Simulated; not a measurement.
# AlN (F-43m): the gap up the ladder of methods, part 2 of 2

What gap does each level of theory give for AlN (F-43m), and in what time?

Density functionals, hybrids and G0W0, plane waves, PAW. Known limits of the many-body steps: finite bands, screening cutoff and k mesh; no spin-orbit coupling in G0W0.

So far. Step 6 (PBE0 on the 6×6×6 mesh): Over mesh and listed points the gap is 5.289 eV, from k = Γ to k = (-0.500, -0.500, 0.000). The least direct gap found is 6.289 eV, at k = Γ. PBE0 against HSE06: 5.289 − 4.554 = +0.735 eV, with the same mesh, files and cutoff, and both edges at the same k points. Step 7 (DDH-PBE0 on the 6×6×6 mesh): Over mesh and listed points the gap is 5.036 eV, from k = Γ to k = (-0.500, -0.500, 0.000). The least direct gap found is 6.018 eV, at k = Γ.

In doubt: masses and optical values from hybrid runs of this build are listed as unsure (steps 9, 10), which bears on the screening that GW takes from such a start.

### Step 8. G0W0@PBE, 6×6×6 mesh, 133 empty bands, screening to 200 eV, PAW set soft_1 files

G0W0 replaces the xc potential by a self-energy built once from the orbitals of the start. Levels are corrected in the window of bands that the input names, at points of the mesh.

This step: G0W0 on PBE, plane waves, PAW; PAW set soft_1.

Input file input.yaml:

```yaml
crystal:
  lattice:
    - [0.0, 2.1839935596, 2.1839935596]
    - [2.1839935596, 0.0, 2.1839935596]
    - [2.1839935596, 2.1839935596, 0.0]
  atoms:
    - { symbol: Al, position: [0.0, 0.0, 0.0] }
    - { symbol: "N", position: [0.75, 0.75, 0.75] }
kpoints:
  mp_grid: { grid: [6, 6, 6] }
hamiltonian:
  xc: pbe
  pseudopotentials: { kind: paw, paw: { folder: soft_1 } }
scf:
  occupations: { method: fixed }
gw:
  n_empty_bands: 133
  ecut_chi: 200.0
  qp_bands: [v2, c2]
  qp_kpoints: band_edges
  screening: { model: contour_deformation }
```

On the command line:

```bash
$ dft run input.yaml --threads 3 --pin off --max-ram 92160MiB --backend cuda --events-out ev --progress --plain --runs-dir out --devices 1 --max-vram 13GiB
```

Numbers of over 12 decimals in the logs are rounded to 6 here.

What it wrote:

```text
GPUs: using 1 of 1 available (devices: 1).
[...]
GPU FFT provider: cuFFT
GPU libraries: cuBLAS 13.8.2, cuFFT 12.4.0, cuSOLVER 12.3.4
Crystal: 2 atoms, lattice volume = 20.835 Å³
Basis set: ecut = 420 eV, 411 PW (Γ)
Bands: 8, of which v1, the nominal top of the filled ones, is band 4 counted from 1 (3 counted from 0)
Symmetry: 24 space group operations
[...]
k-points: 16 of 216 (time reversal used)
[...]
1     6     18.6294    -6.9105    -5.3393   -13.1362  0.7962    19.5250    19.5157  root
[...]
12     3      5.1996   -21.2109     3.4234   -16.5476  0.7678     3.9394     3.9598  root
    12     4      5.1996   -21.2109     3.4234   -16.5476  0.7678     3.9394     3.9598  root
    12     5     10.2882    -5.8665    -3.9027   -10.1533  0.8303    10.6733    10.6723  root
    12     6     15.5843    -6.0620    -4.5408   -11.3011  0.8317    16.2866    16.2826  root
[key lines of the parts left out:]
SCF converged after 7 iterations
Free energy (F): -924.207667 eV
Fermi energy:    6.965493 eV
```

The job ended after 20 s (1 × NVIDIA H100 80GB HBM3 (shared by 6 runs) with 3 threads of AMD EPYC 7R13 (Zen 3), shared host; peak memory 1 GiB; 18 s of CPU time).

Numbers from this step:

- bands summed: 137
- RPA ε∞ on this mesh (eigenvalues): 4.393, 4.393, 4.393
- plane waves in the screening matrix: 137
- G0W0 gap over the corrected points: 4.777 eV
- k of the valence top: 0, 0, 0
- k of the conduction bottom: 0, -0.5, -0.5
- starting gap on the mesh: 3.323 eV
- Z at the valence top: 0.7769
- Z at the conduction bottom: 0.8303
- least direct G0W0 gap over the corrected points: 5.878 eV

Over 9 of 16 irreducible mesh points the G0W0 gap is 4.777 eV, from k = Γ to k = (0.000, -0.500, -0.500). The PBE gap of this run on the mesh is 3.323 eV. The two states that bound the G0W0 gap lie that far apart at the start, so the correction of the gap is 4.777 − 3.323 = +1.454 eV.

### Step 9. G0W0@HSE06, 6×6×6 mesh, 62 empty bands, screening to 120 eV, PAW set soft_1 files

This step: G0W0 on HSE06, plane waves, PAW; PAW set soft_1.

input.yaml: that of step 8 with these lines changed.

```diff
@@ -11,3 +11,3 @@
 hamiltonian:
-  xc: pbe
+  xc: hse06
   pseudopotentials: { kind: paw, paw: { folder: soft_1 } }
@@ -16,4 +16,4 @@
 gw:
-  n_empty_bands: 133
-  ecut_chi: 200.0
+  n_empty_bands: 62
+  ecut_chi: 120
   qp_bands: [v2, c2]
```

What it wrote:

```text
GPUs: using 1 of 1 available (devices: 1).
[...]
GPU FFT provider: cuFFT
GPU libraries: cuBLAS 13.8.2, cuFFT 12.4.0, cuSOLVER 12.3.4
Crystal: 2 atoms, lattice volume = 20.835 Å³
Basis set: ecut = 420 eV, 411 PW (Γ)
Bands: 8, of which v1, the nominal top of the filled ones, is band 4 counted from 1 (3 counted from 0)
Symmetry: 24 space group operations
[...]
k-points: 16 of 216 (time reversal used)
[...]
1     5     13.0835    -9.6480    -3.9034   -14.2104  0.8304    13.7453    13.7427  root
     1     6     19.4112    -6.7629    -4.8086   -12.2055  0.8233    20.0486    20.0452  root
[...]
12     3      4.1038   -21.2306     3.2455   -17.6122  0.7994     3.7298     3.7310  root
    12     4      4.1038   -21.2306     3.2455   -17.6122  0.7994     3.7298     3.7310  root
    12     5     10.5859    -5.6475    -3.6972    -9.7363  0.8521    10.9783    10.9775  root
    12     6     16.1214    -5.9422    -4.1920   -10.6816  0.8530    16.6707    16.6689  root
[key lines of the parts left out:]
Free energy (F): -924.666771 eV
Fermi energy:    6.031893 eV
```

Elapsed: 22 s, on 1 × NVIDIA H100 80GB HBM3 (shared by 6 runs) with 3 threads; peak memory 1.1 GiB; 16 s of CPU time.

Numbers from this step:

- bands summed: 66
- RPA ε∞ on this mesh (eigenvalues): 3.681, 3.681, 3.681
- plane waves in the screening matrix: 59
- G0W0 gap over the corrected points: 5.196 eV
- k of the valence top: 0, 0, 0
- k of the conduction bottom: 0, -0.5, -0.5
- starting gap on the mesh: 4.554 eV
- Z at the valence top: 0.8074
- Z at the conduction bottom: 0.8521
- least direct G0W0 gap over the corrected points: 6.422 eV

Over 9 of 16 irreducible mesh points the G0W0 gap is 5.196 eV, from k = Γ to k = (0.000, -0.500, -0.500). The HSE06 gap of this run on the mesh is 4.554 eV. The two states that bound the G0W0 gap lie that far apart at the start, so the correction of the gap is 5.196 − 4.554 = +0.642 eV. G0W0@HSE06 against G0W0@PBE with 66 bands (a further run, in the table below): 5.196 − 4.580 = +0.616 eV, with the same mesh, files and cutoffs, and both edges at the same k points.

### Step 10. G0W0@PBE0, 6×6×6 mesh, 62 empty bands, screening to 120 eV, PAW set soft_1 files

This step: G0W0 on PBE0, plane waves, PAW; PAW set soft_1.

input.yaml: that of step 9 with these lines changed.

```diff
@@ -11,3 +11,3 @@
 hamiltonian:
-  xc: hse06
+  xc: pbe0
   pseudopotentials: { kind: paw, paw: { folder: soft_1 } }
```

What it wrote:

```text
GPUs: using 1 of 1 available (devices: 1).
[...]
GPU FFT provider: cuFFT
GPU libraries: cuBLAS 13.8.2, cuFFT 12.4.0, cuSOLVER 12.3.4
Crystal: 2 atoms, lattice volume = 20.835 Å³
Basis set: ecut = 420 eV, 411 PW (Γ)
Bands: 8, of which v1, the nominal top of the filled ones, is band 4 counted from 1 (3 counted from 0)
Symmetry: 24 space group operations
[...]
k-points: 16 of 216 (time reversal used)
[...]
1     5     13.4445    -9.6329    -3.8047   -13.8443  0.8390    13.8520    13.8511  root
     1     6     19.8010    -6.7583    -4.6642   -11.8117  0.8337    20.1916    20.1903  root
[...]
12     3      3.7101   -21.2350     3.1153   -18.0122  0.8100     3.6026     3.6027  root
    12     4      3.7101   -21.2350     3.1153   -18.0122  0.8100     3.6026     3.6027  root
    12     5     10.9353    -5.6395    -3.6084    -9.3827  0.8597    11.0702    11.0701  root
    12     6     16.4942    -5.9374    -4.0844   -10.3049  0.8603    16.7776    16.7771  root
[key lines of the parts left out:]
Free energy (F): -924.901451 eV
Fermi energy:    5.646226 eV
```

It took 19 s on 1 × NVIDIA H100 80GB HBM3 (shared by 6 runs) with 3 threads; peak memory 1.2 GiB.

Numbers from this step:

| Item | Value |
| --- | --- |
| bands summed | 66 |
| RPA ε∞ on this mesh (eigenvalues) | 3.493, 3.493, 3.493 |
| plane waves in the screening matrix | 59 |
| G0W0 gap over the corrected points | 5.397 eV |
| k of the valence top | 0, 0, 0 |
| k of the conduction bottom | 0, -0.5, -0.5 |
| starting gap on the mesh | 5.289 eV |
| Z at the valence top | 0.8168 |
| Z at the conduction bottom | 0.8597 |
| least direct G0W0 gap over the corrected points | 6.633 eV |

Over 9 of 16 irreducible mesh points the G0W0 gap is 5.397 eV, from k = Γ to k = (0.000, -0.500, -0.500). The PBE0 gap of this run on the mesh is 5.289 eV. The two states that bound the G0W0 gap lie that far apart at the start, so the correction of the gap is 5.397 − 5.289 = +0.108 eV. G0W0@PBE0 against G0W0@HSE06 with 66 bands: 5.397 − 5.196 = +0.201 eV, with the same mesh, files and cutoffs, and both edges at the same k points.

### Step 11. The ladder

Each gap is the least one over the points named; times are wall times on shared hosts, not benchmarks. A G0W0 time includes the run's own self-consistent start. Runs with listed points see these and the mesh alone, so an edge that moves elsewhere is missed. Rows marked * are further runs, not shown as steps, whose inputs differ from the G0W0 step on the same start in the columns given; solver thresholds can differ too. Symmetry makes (-0.500, -0.500, 0.000) and (0.000, -0.500, -0.500) one point.

```tsv
level	mesh	files, cutoff	bands summed, screening	points	gap (eV)	valence top	conduction bottom	least direct gap (eV)	time
LDA	10×10×10	soft_1 PAW, 420 eV	-	mesh and listed points	3.241	Γ	(-0.500, -0.500, 0.000)	4.227	8.6 s
PBE	10×10×10	soft_1 PAW, 420 eV	-	mesh and path	3.325	Γ	(-0.500, -0.500, 0.000)	4.187	7.9 s
r2SCAN	10×10×10	soft_1 PAW, 500 eV	-	mesh and listed points	3.935	Γ	(-0.500, -0.500, 0.000)	4.845	12 s
HSE06	6×6×6	soft_1 PAW, 420 eV	-	mesh and listed points	4.554	Γ	(-0.500, -0.500, 0.000)	5.561	16 s
PBE0	6×6×6	soft_1 PAW, 420 eV	-	mesh and listed points	5.289	Γ	(-0.500, -0.500, 0.000)	6.289	20 s
DDH-PBE0	6×6×6	soft_1 PAW, 420 eV	-	mesh and listed points	5.036	Γ	(-0.500, -0.500, 0.000)	6.018	15 s
G0W0@PBE*	6×6×6	soft_1 PAW, 420 eV	25, 60 eV	9 of 16 irreducible mesh points	4.276	Γ	(0.000, -0.500, -0.500)	5.455	12 s
G0W0@PBE*	6×6×6	soft_1 PAW, 420 eV	66, 120 eV	9 of 16 irreducible mesh points	4.580	Γ	(0.000, -0.500, -0.500)	5.773	10 s
G0W0@PBE	6×6×6	soft_1 PAW, 420 eV	137, 200 eV	9 of 16 irreducible mesh points	4.777	Γ	(0.000, -0.500, -0.500)	5.878	20 s
G0W0@PBE*	4×4×4	soft_1 PAW, 420 eV	66, 120 eV	6 of 8 irreducible mesh points	4.516	Γ	(0.000, -0.500, -0.500)	5.741	9 s
G0W0@HSE06	6×6×6	soft_1 PAW, 420 eV	66, 120 eV	9 of 16 irreducible mesh points	5.196	Γ	(0.000, -0.500, -0.500)	6.422	22 s
G0W0@PBE0	6×6×6	soft_1 PAW, 420 eV	66, 120 eV	9 of 16 irreducible mesh points	5.397	Γ	(0.000, -0.500, -0.500)	6.633	19 s
```

### Step 12. Results

```yaml
lda_over_mesh_and_listed_points: 3.241 eV
pbe_over_mesh_and_path: 3.325 eV
r2scan_over_mesh_and_listed_points: 3.935 eV
hse06_over_mesh_and_listed_points: 4.554 eV
pbe0_over_mesh_and_listed_points: 5.289 eV
ddh_pbe0_over_mesh_and_listed_points: 5.036 eV
g0w0_pbe_137_bands_6x6x6_over_9_of_16_irreducible_mesh_points: 4.777 eV
g0w0_hse06_over_9_of_16_irreducible_mesh_points: 5.196 eV
g0w0_pbe0_over_9_of_16_irreducible_mesh_points: 5.397 eV
known_limits: finite bands, screening cutoff and k mesh; no spin-orbit coupling in G0W0
```

**Reading.** The rows run from 3.241 eV (LDA) to 5.397 eV (G0W0@PBE0). They differ in mesh, plane-wave cutoff, bands and screening cutoff of G0W0 and the points over which the gap was sought as well as in level, so only pairs that share these are like for like. PBE against LDA: 3.325 − 3.241 = +0.084 eV, with the same mesh, files and cutoff, and both edges at the same k points. PBE0 against HSE06: 5.289 − 4.554 = +0.735 eV, with the same mesh, files and cutoff, and both edges at the same k points. DDH-PBE0 against PBE0: 5.036 − 5.289 = −0.253 eV, with the same mesh, files and cutoff, and both edges at the same k points. G0W0@HSE06 against G0W0@PBE with 66 bands: 5.196 − 4.580 = +0.616 eV, with the same mesh, files and cutoffs, and both edges at the same k points. G0W0@PBE0 against G0W0@HSE06 with 66 bands: 5.397 − 5.196 = +0.201 eV, with the same mesh, files and cutoffs, and both edges at the same k points. The dielectric-dependent hybrid took 0.218 of exact exchange, against 0.25 in PBE0. G0W0@PBE (137 bands, 6×6×6) moves the gap of its own start on the mesh by 4.777 − 3.323 = +1.454 eV, between the same two levels. Both edges that PBE shows over mesh and path lie at k points where levels were corrected. Levels at other points were not corrected, so a lower G0W0 gap elsewhere in the zone is not ruled out. G0W0@HSE06 moves the gap of its own start on the mesh by 5.196 − 4.554 = +0.642 eV, between the same two levels. Both edges that HSE06 shows over mesh and listed points lie at k points where levels were corrected. Levels at other points were not corrected, so a lower G0W0 gap elsewhere in the zone is not ruled out. G0W0@PBE0 moves the gap of its own start on the mesh by 5.397 − 5.289 = +0.108 eV, between the same two levels. Both edges that PBE0 shows over mesh and listed points lie at k points where levels were corrected. Levels at other points were not corrected, so a lower G0W0 gap elsewhere in the zone is not ruled out. For G0W0@PBE: from 25 bands and 60 eV to 137 bands and 200 eV the gap moves by 4.777 − 4.276 = +0.501 eV (rung by rung 4.276, 4.580, 4.777 eV); bands and screening cutoff rise together, so their parts are not told apart. A line in one over the bands through the two highest rungs gives 4.777 + (4.777 − 4.580) × 66 / (137 − 66) = 4.960 eV, and through the pair below 4.580 + (4.580 − 4.276) × 25 / (66 − 25) = 4.765 eV. The two differ by 0.195 eV, not under the 0.030 eV asked, so the law does not hold well over these rungs and the limit is not known. The other G0W0 rows are shown at one basis each (66 bands), so their distance from the limit is not known here. With the 4×4×4 mesh in place of the 6×6×6 mesh and all else as in the G0W0@PBE row with 66 bands, the gap differs by 4.516 − 4.580 = −0.064 eV, and that of the start by 3.299 − 3.323 = −0.024 eV. The G0W0 runs are scalar-relativistic. G0W0@PBE runs of this series with other atomic data on the same mesh, not shown as steps, give 4.544 eV (hard PAW, 900 eV, 70 bands, screening to 120 eV; the table's row with the same empty bands and screening cutoff has 4.580 eV); where bands and cutoffs differ too, the part of the files is not isolated.

[Paths, hosts, dates, memory and timing lines, banners, echoed tables and standing remarks are left out of the program output.]

[Logs are printed without paths, hosts, clocks, repeated set-up lines and the standing remarks that a program may print on its own settings, such as how far it seeks lower states.]

[Runs of the session that timed out or met a known fault of the program may be left out.]

[Cells called generated may have been cut or substituted from an entry of the Crystallography Open Database or the Materials Project.]

[Hosts, paths, dates, database ids (printed as entryN), source tags and the programs' standing remarks are cut or masked in the printed files.]

[Where an RPA ε∞ is given, it is that of the G0W0 mesh and is not shown converged in it. Names of k-points follow the symmetry that the program found, which can be lower than the space group named. Band edges on a path are those of the sampled points; other points can move an edge, and change direct to indirect where valleys lie close.]

[Hybrid gaps are those of their k-mesh and are not shown converged in it.]
